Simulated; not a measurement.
# BP (F-43m): Cs_B, q = −2

Wanted: the geometry of Cs_B at charge −2 in BP (F-43m), and the states that it brings. We take a cell of 54 host atoms with 1 B taken out and 1 Cs put in.

Calculated with an electronic-structure code; plane-wave PAW DFT, r2SCAN; relaxation and single points of a defect supercell at fixed charge in a uniform background.

## Step 1: The structure

The cell holds 54 atoms: 26 B, 27 P and 1 Cs. Its edges and angles: a = 9.623 Å, b = 9.623 Å, c = 9.623 Å, α = 60.0°, β = 60.0°, γ = 60.0°. It derives from BP (space group F-43m). Nearest the centre at fractional (0.667, 0.333, 0.667): Cs47 at 0.00 Å, P22 at 1.96 Å, P40 at 1.96 Å, P24 at 1.96 Å, P28 at 1.96 Å, B41 at 3.21 Å, B35 at 3.21 Å, B29 at 3.21 Å. The cell carries charge −2.

Known beforehand: the electronic dielectric constant, 9.31, and the static one, 9.42, computed on the host (DFPT, PBEsol, on the r2SCAN cell), and a cell off the functional's own equilibrium shifts the ionic part.

The cell's shortest repeat is 9.6 Å.

## Step 2: Relaxation, r2SCAN

Random displacements of about 0.05 Å break the site symmetry at the start, so that the relaxation can reach a distorted minimum if there is one. Forces are taken on a 2×2×2 shifted mesh. The cell holds 2 electrons more than the neutral one, with a uniform background that keeps it neutral on the whole.

Input file qm2.relax/input.yaml:

```yaml
crystal:
  lattice:
    - [0.0, 6.80455623, 6.80455623]
    - [6.80455623, 0.0, 6.80455623]
    - [6.80455623, 6.80455623, 0.0]
  atoms:
    - { symbol: B, position: [0.0, 0.0, 0.0] }
    - { symbol: P, position: [0.25, 0.25, 0.25] }
    - { symbol: B, position: [0.0, 0.0, 0.33333333] }
    - { symbol: P, position: [0.25, 0.25, 0.58333333] }
    - { symbol: B, position: [0.0, 0.0, 0.66666667] }
    - { symbol: P, position: [0.25, 0.25, 0.91666667] }
    - { symbol: B, position: [0.0, 0.33333333, 0.0] }
    - { symbol: P, position: [0.25, 0.58333333, 0.25] }
    - { symbol: B, position: [0.0, 0.33333333, 0.33333333] }
    - { symbol: P, position: [0.25, 0.58333333, 0.58333333] }
    - { symbol: B, position: [0.0, 0.33333333, 0.66666667] }
    - { symbol: P, position: [0.25, 0.58333333, 0.91666667] }
    - { symbol: B, position: [0.0, 0.66666667, 0.0] }
    - { symbol: P, position: [0.25, 0.91666667, 0.25] }
    - { symbol: B, position: [0.0, 0.66666667, 0.33333333] }
    - { symbol: P, position: [0.25, 0.91666667, 0.58333333] }
    - { symbol: B, position: [0.0, 0.66666667, 0.66666667] }
    - { symbol: P, position: [0.25, 0.91666667, 0.91666667] }
    - { symbol: B, position: [0.33333333, 0.0, 0.0] }
    - { symbol: P, position: [0.58333333, 0.25, 0.25] }
    - { symbol: B, position: [0.33333333, 0.0, 0.33333333] }
    - { symbol: P, position: [0.58333333, 0.25, 0.58333333] }
    - { symbol: B, position: [0.33333333, 0.0, 0.66666667] }
    - { symbol: P, position: [0.58333333, 0.25, 0.91666667] }
    - { symbol: B, position: [0.33333333, 0.33333333, 0.0] }
    - { symbol: P, position: [0.58333333, 0.58333333, 0.25] }
    - { symbol: B, position: [0.33333333, 0.33333333, 0.33333333] }
    - { symbol: P, position: [0.58333333, 0.58333333, 0.58333333] }
    - { symbol: B, position: [0.33333333, 0.33333333, 0.66666667] }
    - { symbol: P, position: [0.58333333, 0.58333333, 0.91666667] }
    - { symbol: B, position: [0.33333333, 0.66666667, 0.0] }
    - { symbol: P, position: [0.58333333, 0.91666667, 0.25] }
    - { symbol: B, position: [0.33333333, 0.66666667, 0.33333333] }
    - { symbol: P, position: [0.58333333, 0.91666667, 0.58333333] }
    - { symbol: B, position: [0.33333333, 0.66666667, 0.66666667] }
    - { symbol: P, position: [0.58333333, 0.91666667, 0.91666667] }
    - { symbol: B, position: [0.66666667, 0.0, 0.0] }
    - { symbol: P, position: [0.91666667, 0.25, 0.25] }
    - { symbol: B, position: [0.66666667, 0.0, 0.33333333] }
    - { symbol: P, position: [0.91666667, 0.25, 0.58333333] }
    - { symbol: B, position: [0.66666667, 0.0, 0.66666667] }
    - { symbol: P, position: [0.91666667, 0.25, 0.91666667] }
    - { symbol: B, position: [0.66666667, 0.33333333, 0.0] }
    - { symbol: P, position: [0.91666667, 0.58333333, 0.25] }
    - { symbol: B, position: [0.66666667, 0.33333333, 0.33333333] }
    - { symbol: P, position: [0.91666667, 0.58333333, 0.58333333] }
    - { symbol: Cs, position: [0.66666667, 0.33333333, 0.66666667] }
    - { symbol: P, position: [0.91666667, 0.58333333, 0.91666667] }
    - { symbol: B, position: [0.66666667, 0.66666667, 0.0] }
    - { symbol: P, position: [0.91666667, 0.91666667, 0.25] }
    - { symbol: B, position: [0.66666667, 0.66666667, 0.33333333] }
    - { symbol: P, position: [0.91666667, 0.91666667, 0.58333333] }
    - { symbol: B, position: [0.66666667, 0.66666667, 0.66666667] }
    - { symbol: P, position: [0.91666667, 0.91666667, 0.91666667] }
  host:
    repeats: [3, 3, 3]
    atoms:
      - { symbol: B, position: [0.0, 0.0, 0.0] }
      - { symbol: P, position: [0.75, 0.75, 0.75] }
total_charge: -2
basis:
  ecutwfc: 500
  xc_grid: 2
hamiltonian:
  xc: r2scan
  pseudopotentials: { kind: paw, paw: { folder: soft_1 } }
kpoints:
  mp_grid: { grid: [2, 2, 2], shift: [0.5, 0.5, 0.5] }
scf:
  occupations: { method: fixed }
  max_iter: 80
output:
  forces: true
  charged_corrections:
    epsilon: 9.31
    static_epsilon: 9.42
    defect_position: [0.666667, 0.333333, 0.666667]
relax:
  f_tol: 0.02
  max_steps: 80
  random_displacement: { amplitude: 0.05, seed: 9073 }
checkpoint:
  write: "../qm2.relax.run"
  compress: false
  write_wavefunctions: true
  write_every: 100000
```

Command:

```console
> dft run input.yaml --threads 4 --pin off --max-ram 7536MiB --backend cpu --events-out ev --progress --plain --runs-dir out
```

Numbers of over 12 decimals in the logs are rounded to 6 here.

The log of the run:

```text
[... repeated set-up lines and file paths are left out, and long positions are rounded to six places ...]
Engine: dft, aarch64-unknown-linux-gnu
Pseudopotentials: kind: paw
Pseudopotential: B, paw, valence charge 3, recommended cutoff 500 eV (meta_gga), soft_1/B.paw
Pseudopotential: P, paw, valence charge 5, recommended cutoff 500 eV (meta_gga), soft_1/P.paw
Pseudopotential: Cs, paw, valence charge 9, recommended cutoff 500 eV (meta_gga), soft_1/Cs.paw
Functional definition: r2SCAN
  parameter k0 = 0.174
  parameter k1 = 0.065
  parameter a1 = 4.9479
  exchange = r2scan_x(k0 = k0, k1 = k1, a1 = a1)
  correlation = r2scan_c
Crystal: 54 atoms, lattice volume = 630.129 Å³
Basis set: ecut = 500 eV, 16049 PW (Γ), exchange–correlation on 144×144×144 points (8 copies of the dense FFT grid, shifted against one another)
Bands: 166, of which v1, the nominal top of the filled ones, is band 112 counted from 1 (111 counted from 0)
Symmetry: 1 space group operations
k-points: 4 of 8 (time reversal used)
Non-local potential: B, projectors of the file, l = 0: 2, l = 1: 2, l = 2: 1
Non-local potential: P, projectors of the file, l = 0: 2, l = 1: 2, l = 2: 1
Non-local potential: Cs, projectors of the file, l = 0: 3, l = 1: 2, l = 2: 2, l = 3: 2
PAW form: soft (Blöchl's): semilocal exchange-correlation on the pseudo side does not see the compensation charge
PAW frozen core: B, regenerated for the run's functional (the file was generated under x = pbe(κ = 0.804, μ = 0.219515), c = pbe(β = 0.066725))
PAW frozen core: P, regenerated for the run's functional (the file was generated under x = pbe(κ = 0.804, μ = 0.219515), c = pbe(β = 0.066725))
PAW frozen core: Cs, regenerated for the run's functional (the file was generated under x = pbe(κ = 0.804, μ = 0.219515), c = pbe(β = 0.066725))
PAW one-centre angular grid: B, 302 points (default); XC on 223 of its mesh's 2233 points in the sphere
PAW one-centre angular grid: P, 302 points (default); XC on 160 Gauss nodes
PAW one-centre angular grid: Cs, 302 points (default); XC on 160 Gauss nodes
Initial density: superposition of atomic densities (chi_scale 0.1, normalization cell, long waves kept (reshape's long-wave potential 0.05 eV rms))
Initial wavefunctions: pseudopotential atomic-orbital guess
Functional: x = r2scan, c = r2scan; τ floored in thin density (d = 2e-4 eV/Å³)
SCF iter   1: F=—  HF=-30240.669228 eV  |F-HF|=—  |Δ(HF+E_count)|=         —  Δρ=8.71e-2  dr2=7.53e1  dr2_τ=6.20e0  ethr=3.10e-3  ⟨swp⟩=6.8  Hψ=2823  notcnv=0  defer=208
preconditioner: auto → Resta (q_TF=auto, 2.296 Å⁻¹)  ε∞=4.6  [insulator: Δε(μ)=0.089 eV  Ē_g=11.693 eV  n_scr=136 (ndim 8)  ℏωp=22.0 eV  f_vac=0.000  ε∞_Penn≈4.6]
SCF iter   2: F=—  HF=-30227.067751 eV  |F-HF|=—  |Δ(HF+E_count)|=    1.36e1  Δρ=4.22e-2  dr2=1.11e1  dr2_τ=3.30e-1  ethr=3.10e-3  ⟨swp⟩=4.0  Hψ=1215  notcnv=0  defer=208
SCF iter   3: F=—  HF=-30226.106627 eV  |F-HF|=—  |Δ(HF+E_count)|=   9.61e-1  Δρ=1.26e-2  dr2=1.08e0  dr2_τ=4.16e-2  ethr=3.10e-3  ⟨swp⟩=3.0  Hψ=1159  notcnv=0  defer=202
SCF iter   4: F=—  HF=-30226.077337 eV  |F-HF|=—  |Δ(HF+E_count)|=   2.93e-2  Δρ=2.50e-3  dr2=8.25e-2  dr2_τ=5.65e-3  ethr=4.81e-4  ⟨swp⟩=4.8  Hψ=954  notcnv=0  defer=207
SCF iter   5: F=—  HF=-30226.079653 eV  |F-HF|=—  |Δ(HF+E_count)|=   2.32e-3  Δρ=8.11e-4  dr2=7.46e-3  dr2_τ=2.63e-4  ethr=3.68e-5  ⟨swp⟩=5.2  Hψ=1015  notcnv=0  defer=208
SCF iter   6: F=—  HF=-30226.080087 eV  |F-HF|=—  |Δ(HF+E_count)|=   4.34e-4  Δρ=2.29e-4  dr2=5.63e-4  dr2_τ=2.99e-5  ethr=3.33e-6  ⟨swp⟩=3.0  Hψ=883  notcnv=0  defer=208
SCF iter   7: F=—  HF=-30226.080110 eV  |F-HF|=—  |Δ(HF+E_count)|=   2.34e-5  Δρ=6.47e-5  dr2=4.66e-5  dr2_τ=1.37e-6  ethr=2.51e-7  ⟨swp⟩=2.8  Hψ=895  notcnv=0  defer=208
SCF iter   8: F=-30226.080107 eV  HF=-30226.080112 eV  |F-HF|=4.38e-6  |Δ(HF+E_count)|=   1.50e-6  Δρ=1.77e-5  dr2=5.56e-6  dr2_τ=1.62e-7  ethr=4.46e-9  ⟨swp⟩=6.0  Hψ=2234  notcnv=0
SCF 1 converged in 8 iterations: F = -30226.080107 eV  dr2 = 5.56e-6
  greatest PAW one-centre occupation: 0.917 electrons in one spin orbital (limit 2), on the Cs atom at site 46 (counted from 0), in its partial waves of l = 0
relax step   1: F+E_penalty+E_count = -30226.08010732 eV  Δ(F+E_penalty+E_count) = +0.000e0 eV  max|allowed force component| = 1.108e1 eV/Å  Δτ_max = 0.0000 Å  (8 SCF iters, dr2 threshold 1.00e-5 eV, accepted)
[... the SCF cycles and remarks between the steps are left out from here to the last step ...]
relax step   2: F+E_penalty+E_count = -30236.12867678 eV  Δ(F+E_penalty+E_count) = -1.005e1 eV  max|allowed force component| = 6.295e0 eV/Å  Δτ_max = 0.1993 Å  (6 SCF iters, dr2 threshold 1.00e-4 eV, accepted)
relax step   3: F+E_penalty+E_count = -30241.78180846 eV  Δ(F+E_penalty+E_count) = -5.653e0 eV  max|allowed force component| = 3.726e0 eV/Å  Δτ_max = 0.1948 Å  (6 SCF iters, dr2 threshold 1.00e-4 eV, accepted)
relax step   4: F+E_penalty+E_count = -30244.61549487 eV  Δ(F+E_penalty+E_count) = -2.834e0 eV  max|allowed force component| = 2.432e0 eV/Å  Δτ_max = 0.1948 Å  (6 SCF iters, dr2 threshold 1.00e-4 eV, accepted)
relax step   5: F+E_penalty+E_count = -30246.03273643 eV  Δ(F+E_penalty+E_count) = -1.417e0 eV  max|allowed force component| = 1.014e0 eV/Å  Δτ_max = 0.1976 Å  (5 SCF iters, dr2 threshold 1.00e-4 eV, accepted)
relax step   6: F+E_penalty+E_count = -30246.51501020 eV  Δ(F+E_penalty+E_count) = -4.823e-1 eV  max|allowed force component| = 6.723e-1 eV/Å  Δτ_max = 0.1910 Å  (5 SCF iters, dr2 threshold 1.00e-4 eV, accepted)
relax step   7: F+E_penalty+E_count = -30246.57348911 eV  Δ(F+E_penalty+E_count) = -5.848e-2 eV  max|allowed force component| = 2.379e-1 eV/Å  Δτ_max = 0.0635 Å  (4 SCF iters, dr2 threshold 7.86e-5 eV, accepted)
relax step   8: F+E_penalty+E_count = -30246.60474255 eV  Δ(F+E_penalty+E_count) = -3.125e-2 eV  max|allowed force component| = 4.604e-2 eV/Å  Δτ_max = 0.1086 Å  (5 SCF iters, dr2 threshold 7.09e-6 eV, accepted)
relax step   9: F+E_penalty+E_count = -30246.60529362 eV  Δ(F+E_penalty+E_count) = -5.511e-4 eV  max|allowed force component| = 2.131e-2 eV/Å  Δτ_max = 0.0043 Å  (5 SCF iters, accepted)
SCF iter   1: F=—  HF=-30246.605680 eV  |F-HF|=—  |Δ(HF+E_count)|=         —  Δρ=1.16e-4  dr2=6.34e-5  dr2_τ=4.04e-5  ethr=5.18e-7  ⟨swp⟩=5.0  Hψ=1335  notcnv=0  defer=208
SCF iter   2: F=—  HF=-30246.605485 eV  |F-HF|=—  |Δ(HF+E_count)|=   1.94e-4  Δρ=6.73e-5  dr2=1.86e-5  dr2_τ=1.61e-7  ethr=2.83e-8  ⟨swp⟩=2.8  Hψ=1035  notcnv=0  defer=208
SCF iter   3: F=—  HF=-30246.605485 eV  |F-HF|=—  |Δ(HF+E_count)|=   7.52e-8  Δρ=6.04e-6  dr2=1.79e-7  dr2_τ=1.15e-8  ethr=8.30e-9  ⟨swp⟩=2.8  Hψ=887  notcnv=0  defer=208
SCF iter   4: F=-30246.605485 eV  HF=-30246.605485 eV  |F-HF|=4.67e-9  |Δ(HF+E_count)|=   7.39e-8  Δρ=1.79e-6  dr2=1.66e-8  dr2_τ=6.70e-10  ethr=4.46e-11  ⟨swp⟩=5.5  Hψ=1963  notcnv=0
SCF 10 converged in 4 iterations: F = -30246.605485 eV  dr2 = 1.66e-8
relax step  10: F+E_penalty+E_count = -30246.60548540 eV  Δ(F+E_penalty+E_count) = -1.918e-4 eV  max|allowed force component| = 5.358e-3 eV/Å  Δτ_max = 0.0018 Å  (4 SCF iters, accepted)
NSCF: frozen V_eff on 4 k-points
the band table was solved once a step of the walk had ended and its energy, with any forces and stress, was formed, with the checks that follow a solve (3904 applications of the Hamiltonian). They found nothing against the state; [...]
iter 1 solved again at ethr=7.45e-12 eV; its pass at ethr=3.10e-3 eV (dr2=1.67e-8 eV) is discarded
SCF iter   1: F=—  HF=-30246.605485 eV  |F-HF|=—  |Δ(HF+E_count)|=         —  Δρ=1.79e-6  dr2=1.67e-8  dr2_τ=6.71e-10  ethr=7.45e-12  ⟨swp⟩=1.0  Hψ=1844  notcnv=0
SCF iter   2: F=-30246.605485 eV  HF=-30246.605485 eV  |F-HF|=3.25e-9  |Δ(HF+E_count)|=   4.88e-9  Δρ=1.10e-6  dr2=5.39e-9  dr2_τ=8.11e-11  ethr=7.44e-12  ⟨swp⟩=3.0  Hψ=1343  notcnv=0
SCF 11 converged in 2 iterations: F = -30246.605485 eV  dr2 = 5.39e-9
NSCF: frozen V_eff on 4 k-points
the band table was solved once a step of the walk had ended and its energy, with any forces and stress, was formed, with the checks that follow a solve (2453 applications of the Hamiltonian). They found nothing against the state; [...]
SCF converged after 2 iterations
Free energy (F): -30246.605485 eV
Harris-Foulkes:  -30246.605485 eV  (|F-HF|=3.25e-9)
Internal energy: -30246.605485 eV  (E = F + TS)
E sigma→0 (E₀):  -30246.605485 eV
Fermi energy:    10.791027 eV
--- Per-component energies (eV) ---
  E_band       = 617.415104
  E_kinetic    = 3441.339942
  E_local      = -1666.785460  (includes V_loc(G=0)·N_el)
  E_nonlocal   = 1073.043097
  E_hartree    = 509.154392
  E_xc         = -2916.568630
  E_vxc        = -3109.054159  (∫ρ·V_xc dr)
  E_paw        = -22441.634157  (= ΣΔE_a)
  E_vpaw       = -281.065111  (= ΣTr[D̂ρ^β])
  E_aug_tail   = 0.000001  (compensation charges beyond the density's cutoff)
  E_vtau       = 141.628009  (kinetic-family band-sum trace: ∫τ·v_τ [+ j·A + Jᵃ·Aᵃ] dr)
  E_ewald      = -8242.272312
  E_core_change = -2.882358  (= ΣΔE_core)
  E_smearing   = -0.000000  (= −TS)
  E_closure    = 0.000000  (closes the sum)
  E_deformation_potential = -34.041150  (in the stress; not in F)
  Σ components = -30246.605485   (vs F -30246.605485, Δ=0.00e0)
--- Forces (eV/Å), atoms counted from 1 ---
  atom   1  B     -0.00007409     0.00038932    -0.00012407
  atom   2  P     -0.00048674    -0.00288052     0.00000743
  [... 19 atoms left out ...]
  atom  22  P     -0.00166593    -0.00136204    -0.00197185
  [... 1 atom left out ...]
  atom  24  P     -0.00240411    -0.00200501     0.00535032
  atom  25  B     -0.00007516     0.00023422     0.00073046
  [... 2 atoms left out ...]
  atom  28  P     -0.00084401     0.00483616    -0.00165070
  atom  29  B     -0.00171128    -0.00030922    -0.00027671
  [... 5 atoms left out ...]
  atom  35  B     -0.00061079     0.00109821     0.00057158
  [... 4 atoms left out ...]
  atom  40  P      0.00381095    -0.00027021    -0.00075091
  atom  41  B      0.00046483    -0.00136174     0.00014613
  [... 3 atoms left out ...]
  atom  45  B     -0.00020831    -0.00056788    -0.00143840
  [... 1 atom left out ...]
  atom  47  Cs     0.00528126     0.00380070     0.00233200
  [... 7 atoms left out ...]
  max |Σ_I F_I| component: 6.01e-4 eV/Å
--- Charged-cell corrections in eV (Makov–Payne, q = -2.000 e, ε = 9.420) ---
  F (periodic)     = -30246.605485  (uncorrected; the corrections below are reported, never added to it)
  E_corr1          = +1.029977  (monopole, q²α_M/2εL)
  F Makov-Payne    = -30245.575509  (F + E_corr1; no measured alignment; for a localised charge, not one spread in a band: unchecked)
  no potential alignment in this run, which stands beside a crystal: run the host's input off dft write-host-input, and read the two finished runs by dft place-levels (neither reads a slab, a wire or a sheet, whose cell leaves a vacuum)
--- Band table (eV) ---
  k-point 0: bands = ["-12.1204", "-6.6838", "-5.7267", "-5.1953", [... 158 left out ...] "16.7793", "16.8929", "16.8930", "16.8978"]
  k-point 1: bands = ["-12.1202", "-6.4232", "-6.0161", "-5.6479", [... 158 left out ...] "16.0426", "16.1618", "16.2321", "16.2473"]
  [... further k-points left out ...]
--- Relaxed structure (10 steps of the walk, 10 accepted, 0 SCFs on fresh bases) ---
  F+E_penalty+E_count = -30246.60548540 eV   max|allowed force component| = 5.358e-3 eV/Å
  atoms:
    - { symbol: B, position: [-2.1699393816541474e-5, 9.953708697790079e-5, -6.4716274653572e-5] }
    - { symbol: P, position: [0.248267, 0.251717, 0.248239] }
    [... 19 atoms left out ...]
    - { symbol: P, position: [0.548173, 0.215035, 0.548126] }
    [... 1 atom left out ...]
    - { symbol: P, position: [0.548553, 0.215418, 1.020999] }
    - { symbol: B, position: [0.327235, 0.335467, 0.001910] }
    [... 2 atoms left out ...]
    - { symbol: P, position: [0.548554, 0.687888, 0.548512] }
    - { symbol: B, position: [0.327544, 0.335292, 0.668390] }
    [... 5 atoms left out ...]
    - { symbol: B, position: [0.327229, 0.668804, 0.668574] }
    [... 4 atoms left out ...]
    - { symbol: P, position: [1.021020, 0.215425, 0.548513] }
    - { symbol: B, position: [0.668439, -0.005596, 0.668392] }
    [... 3 atoms left out ...]
    - { symbol: B, position: [0.668430, 0.335293, 0.327498] }
    [... 1 atom left out ...]
    - { symbol: Cs, position: [0.666210, 0.333056, 0.666149] }
    [... 7 atoms left out ...]
```

The job ended after 3.5 min (4 threads of Arm Neoverse V2, shared host; peak memory 3.1 GiB; 14 min of CPU time).

Relaxation path:

```tsv
step	energy less that of the first step (eV)	largest force component (eV/Å)
1	0.0000	11.0804
2	-10.0486	6.2947
3	-15.7017	3.7262
4	-18.5354	2.4318
5	-19.9526	1.0144
6	-20.4349	0.6723
7	-20.4934	0.2379
8	-20.5246	0.0460
9	-20.5252	0.0213
10	-20.5254	0.0054
```

The atoms that moved most (Å, from the sites as typed, ahead of the random displacement):

```tsv
atom	dx	dy	dz	length
P22	-0.477	-0.477	-0.477	0.827
P24	0.475	0.475	-0.472	0.821
P28	0.475	-0.472	0.475	0.821
P40	-0.472	0.475	0.475	0.821
B43	0.028	0.028	0.030	0.050
B11	0.030	0.028	0.028	0.050
B53	0.028	0.030	0.028	0.050
B35	0.028	-0.027	-0.027	0.047
```

The largest force component ends at 0.0054 eV/Å, within the tolerance of 0.02 eV/Å. The energy fell by 20.53 eV, counted from the randomly displaced start.

Neighbours of Cs47 at the end:

```tsv
atom	distance (Å)
P22	2.782
P40	2.788
P28	2.788
P24	2.788
B41	3.238
B45	3.238
B29	3.238
B9	3.246
B5	3.246
B51	3.246
B37	3.247
B35	3.247
B25	3.247
B11	3.255
B43	3.255
B53	3.255
```

(Part 1 of 2 ends here.)

[Logs are printed without paths, hosts, clocks, repeated set-up lines and the standing remarks that a program may print on its own settings, such as how far it seeks lower states.]

[Hosts, paths, dates, database ids (printed as entryN), source tags and the programs' standing remarks are cut or masked in the printed files.]

[A defect's name tells the site on which it was built; relaxed atoms can leave that site.]

[For some hosts the program warned that the k-mesh of the response run may be too coarse for force constants and the static dielectric constant; such warnings are not shown here.]
